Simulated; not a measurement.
# SnTe (Fm-3m) under uniaxial strain along [001]

Wanted: the shifts of the zone-centre modes of SnTe (Fm-3m) with strain.

Method: DFT PBEsol, scalar-relativistic, plane waves, PAW; PAW set soft_1.

Most raw output is cut from this account.

The database entry behind the starting cell differs from later determinations by our own check (about 0.3 % short), so it need not match the best structure at ambient conditions.

### Step 1. Starting point

Symmetry: Fm-3m, No. 225, cubic system. Conventional cell: a = 6.302 Å, b = 6.302 Å, c = 6.302 Å, α = 90.00°, β = 90.00°, γ = 90.00°. Nearest to Sn lie 6 Te at 3.15 Å. Nearest to Te lie 6 Sn at 3.15 Å. Farther neighbours and most contacts between anions are not listed.

Coordinates:

```cif
data_structure
_symmetry_space_group_name_H-M 'P 1'
_symmetry_Int_Tables_number 1
_cell_length_a 4.4560
_cell_length_b 4.4560
_cell_length_c 4.4560
_cell_angle_alpha 60.000
_cell_angle_beta 60.000
_cell_angle_gamma 60.000
_cell_volume 62.56
loop_
_atom_site_label
_atom_site_type_symbol
_atom_site_fract_x
_atom_site_fract_y
_atom_site_fract_z
_atom_site_occupancy
Sn1 Sn 0.00000 0.00000 0.00000 1
Te2 Te 0.50000 0.50000 0.50000 1
```

### Step 2. Bringing the structure to rest

The cell and atoms are relaxed, since residual forces and stress would shift the frequencies.

File input.yaml:

```yaml
crystal:
  lattice:
    - [0.0, 3.15085, 3.15085]
    - [3.15085, 0.0, 3.15085]
    - [3.15085, 3.15085, 0.0]
  atoms:
    - { symbol: Sn, position: [0.0, 0.0, 0.0] }
    - { symbol: Te, position: [0.5, 0.5, 0.5] }
kpoints:
  mp_grid: { grid: [10, 10, 10] }
hamiltonian:
  xc: pbesol
  pseudopotentials: { kind: paw, paw: { folder: soft_1 }, xc_functional: pbe }
scf:
  occupations: { method: gaussian, width: 0.01 }
output:
  forces: true
  stress: true
  eigenvalues: true
relax:
  adjacent_minimum: "off"
  f_tol: 0.005
  max_steps: 80
  cell: { stress_tol: 0.05 }
```

Command:

```bash
$ dft run input.yaml --threads 4 --pin off --max-ram 10240MiB --backend cpu --events-out ev --progress --plain --runs-dir out
```

Run time: 11 s. Hardware: 4 threads of AMD EPYC (Zen 3), shared host; peak memory 0.41 GiB.

The steps of the relaxation:

| step | energy less that of the first step (eV) | largest force component (eV/Å) | pressure (GPa) | volume (Å³) |
| --- | --- | --- | --- | --- |
| 1 | 0.0000 | 0.0000 | -0.30 | 62.56 |
| 2 | -0.0004 | 0.0000 | 0.11 | 62.02 |
| 3 | -0.0004 | 0.0000 | 0.00 | 62.16 |
| 4* | -0.0004 | 0.0000 | 0.00 | 62.16 |

Relaxation steps marked * repeat the geometry before them on a plane-wave basis chosen anew for their cell, so energy and pressure can jump there.

Forces are held to the 48 operations that the run works with; a distortion that breaks them can't arise in this run.

| conventional cell, symmetrised | before | after | change |
| --- | --- | --- | --- |
| a (Å) | 6.302 | 6.288 | -0.2 % |
| b (Å) | 6.302 | 6.288 | -0.2 % |
| c (Å) | 6.302 | 6.288 | -0.2 % |
| volume (Å³/atom) | 31.28 | 31.08 | -0.6 % |

Final coordinates:

```
Sn Te
1.0
     0.00000    3.14413    3.14413
     3.14413    0.00000    3.14413
     3.14413    3.14413    0.00000
Sn Te
1 1
Direct
  0.00000 0.00000 0.00000
  0.50000 0.50000 0.50000
```

Numbers from this step:

* pressure: -0.001298 GPa
* gap on the k-mesh: 0.1604 eV
* volume per atom: 31.08 Å³

In this step the volume went from 31.28 to 31.08 Å³/atom.

### Step 3. Tight relaxation

Phonons need small forces and stress, so the relaxation is finished with tight tolerances on 12×12×12 k points.

input.yaml, the sections that differ from step 2:

```yaml
crystal:
  lattice:
    - [0.0, 3.1441310506, 3.1441310506]
    - [3.1441310506, 0.0, 3.1441310506]
    - [3.1441310506, 3.1441310506, 0.0]
  atoms:
    - { symbol: Sn, position: [0.0, 0.0, 0.0] }
    - { symbol: Te, position: [0.5, 0.5, 0.5] }
kpoints:
  mp_grid: { grid: [12, 12, 12] }
relax:
  adjacent_minimum: "off"
  f_tol: 0.001
  max_steps: 60
  cell: { stress_tol: 0.01 }
# hamiltonian, scf, output: as in step 2
```

Elapsed: 7.7 s, on 4 threads; peak memory 0.43 GiB; 21 s of CPU time.

Little changed from the start: no atom moved by 0.005 Å and no cell edge by 0.1 %.

This step gave:

| Quantity | Value |
| --- | --- |
| pressure | 0.006331 GPa |
| gap on the k-mesh | 0.1605 eV |

The forces vanish by symmetry and the pressure is 0.006 GPa, within the tolerances set. The cell now holds 31.08 Å³/atom.

### Step 4. Modes at rest

Phonons follow from the second derivative of the energy, found here by linear response.

The modes at rest are the reference of the series.

Edit input.yaml of step 3 so:

```diff
@@ -16,9 +16,4 @@
 output:
-  forces: true
-  stress: true
   eigenvalues: true
-relax:
-  adjacent_minimum: "off"
-  f_tol: 0.001
-  max_steps: 60
-  cell: { stress_tol: 0.01 }
+phonons:
+  method: dfpt
```

It took 36 s on 4 threads; peak memory 0.83 GiB.

Numbers from this step:

```
sum-rule residual before enforcement                    : 1.58e-4 eV/Å²
point group                                             : m-3m
highest optical mode at the zone centre (no LO-TO term) : 27.41 cm⁻¹
lowest optical zone-centre mode                         : 27.41 cm⁻¹
```

Without the LO-TO term. Patterns of degenerate modes are one choice out of their space. The modes at Γ (shares of kinetic energy by element, %):

| mode | frequency (cm⁻¹) | symmetry | Sn % | Te % |
| --- | --- | --- | --- | --- |
| 1 | 0.0 | acoustic | 48 | 52 |
| 2 | 0.0 | acoustic | 48 | 52 |
| 3 | 0.0 | acoustic | 48 | 52 |
| 4 | 27.4 | T1u | 52 | 48 |
| 5 | 27.4 | T1u | 52 | 48 |
| 6 | 27.4 | T1u | 52 | 48 |

Displacements in mode 5 (27.4 cm⁻¹), the largest set to 1:
```
Sn1  0.00  0.00  1.00
Te2  0.00  0.00 -0.93
```

Before it was imposed, the acoustic sum rule was missed by 1.6e-4 eV/Å². Small misses are needed for a sound result but don't prove that mesh and cutoff are converged. The lowest optical mode is real, 27.4 cm⁻¹.

### Step 5. Relaxation of a member: uniaxial strain of +4 % along [001]

The cell takes a uniaxial strain of +4 % along [001]. The strained length and the angles are held, while the rest of the cell and the atoms relax.

input.yaml, the sections that differ from step 4:

```yaml
crystal:
  lattice:
    - [0.0, 3.1419503497, 3.2698962926]
    - [3.1419503497, 0.0, 3.2698962926]
    - [3.1419503497, 3.1419503497, 0.0]
  atoms:
    - { symbol: Sn, position: [0.0, 0.0, 0.0] }
    - { symbol: Te, position: [0.5, 0.5, 0.5] }
  conventional_axes: [[-1, 1, 1], [1, -1, 1], [1, 1, -1]]
output:
  forces: true
  stress: true
  eigenvalues: true
relax:
  adjacent_minimum: "off"
  f_tol: 0.001
  max_steps: 60
  cell: { stress_tol: 0.01, fix: [c, angles] }
# kpoints, hamiltonian, scf: as in step 4
# phonons: removed
```

Run time: 19 s. Hardware: 4 threads; peak memory 0.53 GiB.

Little changed from the start: no atom moved by 0.005 Å and no cell edge by 0.1 %.

This step gave:

```
pressure          : -1.411 GPa
gap on the k-mesh : 0.1341 eV
volume per atom   : 32.26 Å³
```

The forces vanish by symmetry.

### Step 6. Zone-centre modes of the member: uniaxial strain of +4 % along [001]

The zone-centre modes follow for uniaxial strain of +4 % along [001].

input.yaml, the sections that differ from step 5:

```yaml
crystal:
  lattice:
    - [0.0, 3.1410450292, 3.2698962926]
    - [3.1410450292, 0.0, 3.2698962926]
    - [3.1410450292, 3.1410450292, 0.0]
  atoms:
    - { symbol: Sn, position: [0.0, 0.0, 0.0] }
    - { symbol: Te, position: [0.5, 0.5, 0.5] }
output:
  eigenvalues: true
phonons:
  method: dfpt
# kpoints, hamiltonian, scf: as in step 5
# relax: removed
```

Run time: 63 s. Hardware: 4 threads; peak memory 1.2 GiB; 3.7 min of CPU time.

Numbers from this step:

* sum-rule residual before enforcement: 5.91e-5 eV/Å²
* point group: 4/mmm
* highest optical mode at the zone centre (no LO-TO term): 16.26 cm⁻¹
* lowest optical zone-centre mode: -54.75 cm⁻¹

Without the LO-TO term. Patterns of degenerate modes are one choice out of their space. The modes at Γ (shares of kinetic energy by element, %) (negative means imaginary):

| mode | frequency (cm⁻¹) | symmetry | Sn % | Te % |
| --- | --- | --- | --- | --- |
| 1 | -54.8 | A2u | 52 | 48 |
| 2 | 0.0 | acoustic | 48 | 52 |
| 3 | 0.0 | acoustic | 48 | 52 |
| 4 | 0.0 | acoustic | 48 | 52 |
| 5 | 16.3 | Eu | 52 | 48 |
| 6 | 16.3 | Eu | 52 | 48 |

Displacements in mode 1 (-54.8 cm⁻¹), the largest set to 1:
```
Sn1  0.00  0.00  1.00
Te2  0.00  0.00 -0.93
```

Displacements in mode 6 (16.3 cm⁻¹), the largest set to 1:
```
Sn1  0.00  1.00  0.00
Te2  0.00 -0.93  0.00
```

Without the LO-TO term the lowest optical mode is imaginary, 54.8i cm⁻¹, so the energy falls along it, and the highest lies at 16.3 cm⁻¹.

Between step 4 and this run (strain 4 %) the value for the highest optical mode at the zone centre (no LO-TO term) moves from 27.4 cm⁻¹ to 16.3 cm⁻¹ (-41 %).

### Step 7. Relaxation of a member: uniaxial strain of -4 % along [001]

The cell takes a uniaxial strain of -4 % along [001]. The strained length and the angles are held, while the rest of the cell and the atoms relax.

input.yaml, the sections that differ from step 6:

```yaml
crystal:
  lattice:
    - [0.0, 3.1453352625, 3.0183658086]
    - [3.1453352625, 0.0, 3.0183658086]
    - [3.1453352625, 3.1453352625, 0.0]
  atoms:
    - { symbol: Sn, position: [0.0, 0.0, 0.0] }
    - { symbol: Te, position: [0.5, 0.5, 0.5] }
  conventional_axes: [[-1, 1, 1], [1, -1, 1], [1, 1, -1]]
output:
  forces: true
  stress: true
  eigenvalues: true
relax:
  adjacent_minimum: "off"
  f_tol: 0.001
  max_steps: 60
  cell: { stress_tol: 0.01, fix: [c, angles] }
# kpoints, hamiltonian, scf: as in step 6
# phonons: removed
```

Wall time 18 s (4 threads); peak memory 0.51 GiB; 54 s of CPU time.

Little changed from the start: no atom moved by 0.005 Å and no cell edge by 0.1 %.

Numbers from this step:

```yaml
pressure: 2.332 GPa
gap_on_the_k_mesh: 0.3016 eV
volume_per_atom: 29.87 Å³
```

The forces vanish by symmetry.

### Step 8. Modes of this member: uniaxial strain of -4 % along [001]

The zone-centre modes follow for uniaxial strain of -4 % along [001].

input.yaml, the sections that differ from step 7:

```yaml
crystal:
  lattice:
    - [0.0, 3.1458586035, 3.0183658086]
    - [3.1458586035, 0.0, 3.0183658086]
    - [3.1458586035, 3.1458586035, 0.0]
  atoms:
    - { symbol: Sn, position: [0.0, 0.0, 0.0] }
    - { symbol: Te, position: [0.5, 0.5, 0.5] }
scf:
  occupations: { method: fixed }
output:
  eigenvalues: true
phonons:
  method: dfpt
# kpoints, hamiltonian: as in step 7
# relax: removed
```

The job ended after 62 s (4 threads; peak memory 1.1 GiB).

This step gave:

```
sum-rule residual before enforcement                    : 2.26e-4 eV/Å²
highest optical mode at the zone centre (no LO-TO term) : 77.49 cm⁻¹
lowest optical zone-centre mode                         : 36.69 cm⁻¹
```

Without the LO-TO term. Patterns of degenerate modes are one choice out of their space. The modes at Γ (shares of kinetic energy by element, %):

| mode | frequency (cm⁻¹) | symmetry | Sn % | Te % |
| --- | --- | --- | --- | --- |
| 1 | 0.0 | acoustic | 48 | 52 |
| 2 | 0.0 | acoustic | 48 | 52 |
| 3 | 0.0 | acoustic | 48 | 52 |
| 4 | 36.7 | Eu | 52 | 48 |
| 5 | 36.7 | Eu | 52 | 48 |
| 6 | 77.5 | A2u | 52 | 48 |

Displacements in mode 4 (36.7 cm⁻¹), the largest set to 1:
```
Sn1  0.00  1.00  0.00
Te2  0.00 -0.93  0.00
```

Displacements in mode 6 (77.5 cm⁻¹), the largest set to 1:
```
Sn1  0.00  0.00  1.00
Te2  0.00  0.00 -0.93
```

Without the LO-TO term the lowest optical mode is real, 36.7 cm⁻¹, and the highest lies at 77.5 cm⁻¹.

Between step 4 and this run (occupations fixed and strain -4 %) the value for the highest optical mode at the zone centre (no LO-TO term) moves from 27.4 cm⁻¹ to 77.5 cm⁻¹ (+183 %).

### Step 9. The series together

The members are set side by side, also those not shown above.

Stress is positive in compression; energies are extrapolated to zero smearing, and E0 is that at rest; imaginary frequencies occur in the series; the edges not held and the atoms are relaxed in each cell. State of the crystal along the series:

| strain (%) | stress along the axis (GPa) | free strain along [100] (%) | free strain along [010] (%) | E - E0 (meV/atom) | gap on mesh (eV) |
| --- | --- | --- | --- | --- | --- |
| -4 | 7.011 | 0.05495 | 0.05495 | 25.17 | 0.3016 |
| -3 | 4.952 | 0.0383 | 0.0383 | 13.59 | 0.2904 |
| -2 | 3.106 | 0.0383 | 0.0383 | 5.801 | 0.2465 |
| -1 | 1.463 | 0.02074 | 0.02074 | 1.398 | 0.1962 |
| 0 | 0.006331 | 0 | 0 | 0 | 0.1605 |
| 1 | -1.279 | -0.02014 | -0.02014 | 1.262 | 0.1384 |
| 2 | -2.408 | -0.04341 | -0.04341 | 4.862 | 0.1283 |
| 3 | -3.395 | -0.06936 | -0.06936 | 10.51 | 0.1277 |
| 4 | -4.251 | -0.09815 | -0.09815 | 17.93 | 0.1341 |

Optical modes are counted from below at rest and tracked from member to member by their patterns, and modes that stay within 0.3 cm⁻¹ of each other stand once; labels, where given, are those at rest; imaginary frequencies occur in the series; the edges not held and the atoms are relaxed in each cell. Optical modes along the series:

| strain (%) | optical mode 1 T1u, singlet (cm⁻¹) | optical mode 2 T1u, doublet (cm⁻¹) |
| --- | --- | --- |
| -4 | 77.49 | 36.69 |
| -3 | 67.75 | 35.26 |
| -2 | 56.79 | 32.99 |
| -1 | 44.08 | 30.44 |
| 0 | 27.41 | 27.41 |
| 1 | -18.46 | 24.12 |
| 2 | -36.41 | 21.11 |
| 3 | -46.98 | 18.57 |
| 4 | -54.75 | 16.26 |

Value and slope at zero strain of a cubic (a lower polynomial where under five rows exist) through the rows within 2 % of rest. Slopes at rest:

| mode | frequency (cm⁻¹) | shift per percent of strain (cm⁻¹) | shift per GPa of compressive stress (cm⁻¹) |
| --- | --- | --- | --- |
| optical mode 2 T1u, doublet | 27.4 | -3.22 | 2.36 |

### Step 10. Outcome

| Property | Result |
| --- | --- |
| members | 9 |
| highest optical mode at the zone centre (no LO-TO term), at rest | 27.41 cm⁻¹ |
| Young’s modulus along [001] | 137 GPa |
| optical mode 2 T1u, doublet, shift per percent | -3.22 cm⁻¹ |

**Reading.** The stress changes by 1.37 GPa for each percent, a Young’s modulus of 137 GPa along [001]. For each percent the free edge responds with -0.02 %. The strain lowers the symmetry: the level at 27.4 cm⁻¹ splits, into 77.5 and 36.7 cm⁻¹ at -4 %. The fastest shift in the table of slopes is -3.2 cm⁻¹ for each percent (optical mode 2 T1u, doublet), or 2.4 cm⁻¹ for each GPa of compressive stress. For small strain, the measured shift of a line that Raman or infrared light can see, divided by its slope, estimates the stress, if the state of stress is of this kind. A mode is imaginary at strain (%) 1, 2, 3 and 4, where this structure is not a minimum. The gap on the mesh falls to 0.13 eV within the series. These are harmonic frequencies at zero temperature: anharmonic shifts, linewidths and thermal expansion are left out. Spin-orbit coupling is left out, which can matter for the heavy elements here. The PAW files were made for PBE; the program adapts parts of them to the functional of the run, but their partial waves stay those of PBE, an approximation that was not tested in this session. Only the zone centre was solved, so an instability at another wavevector cannot show here.

[Logs are printed without paths, hosts, clocks, repeated set-up lines and the standing remarks that a program may print on its own settings, such as how far it seeks lower states.]

[Hosts, paths, dates, database ids (printed as entryN), source tags and the programs' standing remarks are cut or masked in the printed files.]
